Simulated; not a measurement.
# A convergence test on Sr2TaGaO6 (I4/m): wavefunction cutoff

Aim: see how gap, energy and time of Sr2TaGaO6 (I4/m) follow the wavefunction cutoff.

Method: DFT, r2SCAN, plane waves, PAW; PAW set soft_1.

Report form: the programs' logs are mostly left out.

### 1. The structure

Symmetry: I4/m, No. 87, tetragonal system. Conventional cell: a = 5.575 Å, b = 5.575 Å, c = 7.895 Å, α = 90.00°, β = 90.00°, γ = 90.00°. Nearest to Sr lie 12 O at 2.70 to 2.89 Å. Nearest to Ta lie 6 O at 1.97 to 1.98 Å. Nearest to Ga lie 6 O at 1.97 to 1.98 Å. O has 1 Ga at 1.97 Å and 1 Ta at 1.97 Å and 4 Sr at 2.79 Å nearest. Nearest to O lie 1 Ga at 1.98 Å and 1 Ta at 1.98 Å and 4 Sr at 2.70 to 2.89 Å. Farther neighbours and most contacts between anions are not listed.

The cell and positions come from the Crystallography Open Database and are kept as given unless a step says otherwise. Spin-orbit coupling is left out unless a step names it.

### 2. Wavefunction cutoff: 220 eV

File input.yaml:

```yaml
crystal:
  lattice:
    - [-2.787695, 2.787695, 3.94745]
    - [2.787695, -2.787695, 3.94745]
    - [2.787695, 2.787695, -3.94745]
  atoms:
    - { symbol: Sr, position: [0.75, 0.25, 0.5] }
    - { symbol: Sr, position: [0.25, 0.75, 0.5] }
    - { symbol: Ta, position: [0.5, 0.5, 0.0] }
    - { symbol: Ga, position: [0.0, 0.0, 0.0] }
    - { symbol: O, position: [0.2499, 0.2499, 0.0] }
    - { symbol: O, position: [0.7501, 0.7501, 0.0] }
    - { symbol: O, position: [0.2327, 0.2671, 0.4998] }
    - { symbol: O, position: [0.2671, 0.7673, 0.0344] }
    - { symbol: O, position: [0.7673, 0.7329, 0.5002] }
    - { symbol: O, position: [0.7329, 0.2327, 0.9656] }
kpoints:
  mp_grid: { grid: [6, 6, 6] }
  band_path:
    path:
      - [0.0, 0.0, 0.0]
      - [0.0, 0.0, 0.5]
      - [0.25, 0.25, 0.25]
      - [0.0, 0.5, 0.0]
      - [0.5, 0.5, -0.5]
      - [0.37468013, 0.62531987, -0.37468013]
      - [-0.37468013, 0.37468013, 0.37468013]
      - [-0.24936026, 0.24936026, 0.5]
    npoints: 1
hamiltonian:
  xc: r2scan
  pseudopotentials: { kind: paw, paw: { folder: soft_1 } }
scf:
  occupations: { method: fermi_dirac, width: 0.02 }
  n_extra_bands: 7
  max_iter: 80
output:
  eigenvalues: true
  forces: true
  stress: true
basis:
  ecutwfc: 220.0
```

Launch:

```
$ dft run input.yaml --threads 24 --pin off --max-ram 82944MiB --backend cuda --events-out ev --progress --plain --runs-dir out --devices 1 --max-vram 78GiB
```

Run time: 1.7 s. Hardware: 1 × NVIDIA GB200 (shared by 2 runs) with 24 threads of Arm Neoverse V2, shared host; peak memory 1 GiB.

This step gave:

* pressure: 3.348 GPa
* gap: 4.656 eV
* valence top at: Γ
* conduction bottom at: Γ
* least direct gap: 4.656 eV

The gap is direct, at Γ.

### 3. Wavefunction cutoff: 350 eV

input.yaml, as its differences from that of step 2:

```diff
@@ -33,3 +33,3 @@
 scf:
-  occupations: { method: fermi_dirac, width: 0.02 }
+  occupations: { method: fixed }
   n_extra_bands: 7
@@ -41,2 +41,2 @@
 basis:
-  ecutwfc: 220.0
+  ecutwfc: 350.0
```

Run time: 1.6 s. Hardware: 1 × NVIDIA GB200 (shared by 2 runs) with 24 threads; peak memory 1.1 GiB; 8.9 s of CPU time.

This step gave:

- pressure: 0.09011 GPa
- gap: 4.568 eV
- valence top at: Γ
- conduction bottom at: Γ
- least direct gap: 4.568 eV

The gap is 4.568 eV, −0.088 eV from the run before at this level.

### 4. Wavefunction cutoff: 500 eV (the default)

input.yaml, the sections that differ from step 3:

```yaml
kpoints:
  mp_grid: { grid: [6, 6, 6] }
  band_path:
    path:
      - [[0.0, 0.0, 0.0], [0.0, 0.0, 0.5], [0.25, 0.25, 0.25], [0.0, 0.5, 0.0], [0.0, 0.0, 0.0], [0.5, 0.5, -0.5], [0.37468013, 0.62531987, -0.37468013]]
      - [[-0.37468013, 0.37468013, 0.37468013], [0.0, 0.0, 0.0]]
      - [[0.0, 0.0, 0.5], [-0.24936026, 0.24936026, 0.5]]
      - [[0.5, 0.5, -0.24936026], [0.5, 0.5, -0.5]]
    npoints: 10
scf:
  occupations: { method: fermi_dirac, width: 0.02 }
  n_extra_bands: 7
# crystal, hamiltonian, output: as in step 3
# basis: removed
```

It took 2.2 s on 1 × NVIDIA GB200 (shared by 2 runs) with 24 threads; peak memory 1.2 GiB; 13 s of CPU time.

Numbers from this step:

```
pressure             : 0.05649 GPa
gap                  : 4.569 eV
valence top at       : Γ
conduction bottom at : Γ
least direct gap     : 4.569 eV
```

The gap is 4.569 eV, +0.002 eV from the run before at this level.

### 5. Wavefunction cutoff: 750 eV

input.yaml, the sections that differ from step 4:

```yaml
kpoints:
  mp_grid: { grid: [6, 6, 6] }
  band_path:
    path:
      - [0.0, 0.0, 0.0]
      - [0.0, 0.0, 0.5]
      - [0.25, 0.25, 0.25]
      - [0.0, 0.5, 0.0]
      - [0.5, 0.5, -0.5]
      - [0.37468013, 0.62531987, -0.37468013]
      - [-0.37468013, 0.37468013, 0.37468013]
      - [-0.24936026, 0.24936026, 0.5]
    npoints: 1
scf:
  occupations: { method: fixed }
  n_extra_bands: 7
  max_iter: 80
basis:
  ecutwfc: 750.0
# crystal, hamiltonian, output: as in step 4
```

The job ended after 2.9 s (1 × NVIDIA GB200 (shared by 2 runs) with 24 threads; peak memory 1.3 GiB).

This step gave:

| Property | Result |
| --- | --- |
| pressure | 0.04809 GPa |
| gap | 4.569 eV |
| valence top at | Γ |
| conduction bottom at | Γ |
| least direct gap | 4.569 eV |

The gap is 4.569 eV, as in the run before at this level.

### 6. The series

Differences are against the last row; a negative gap means that bands overlap, and a run with a band path holds that path's time. Times are wall times on 1 × NVIDIA GB200 (shared by 2 runs) with 24 threads of Arm Neoverse V2, shared host, good to a factor of about two.

```
wavefunction cutoff  gap (eV)  direct gap (eV)  gap error (eV)  energy error (meV/atom)  irreducible k   time
             220 eV     4.656            4.656          +0.087                  +2208.1             36  1.7 s
             350 eV     4.568            4.568          −0.001                    +33.3             36  1.6 s
             500 eV     4.569            4.569         +0.0004                     +2.8             36  2.2 s
             750 eV     4.569            4.569          +0.000                     +0.0             36  2.9 s
```

### 7. Summary of results

```
220 eV : 4.656 eV
350 eV : 4.568 eV
500 eV : 4.569 eV
750 eV : 4.569 eV
```

**Reading.** The gap holds to 0.02 eV from 350 eV on. At 220 eV the gap is off by +0.087 eV and the energy by +2208 meV/atom.

[Paths, hosts, dates, memory and timing lines, banners, echoed tables and standing remarks are left out of the program output.]

[Logs are printed without paths, hosts, clocks, repeated set-up lines and the standing remarks that a program may print on its own settings, such as how far it seeks lower states.]

[Runs of the session that timed out or met a known fault of the program may be left out.]

[Cells called generated may have been cut or substituted from an entry of the Crystallography Open Database or the Materials Project.]

[Hosts, paths, dates, database ids (printed as entryN), source tags and the programs' standing remarks are cut or masked in the printed files.]
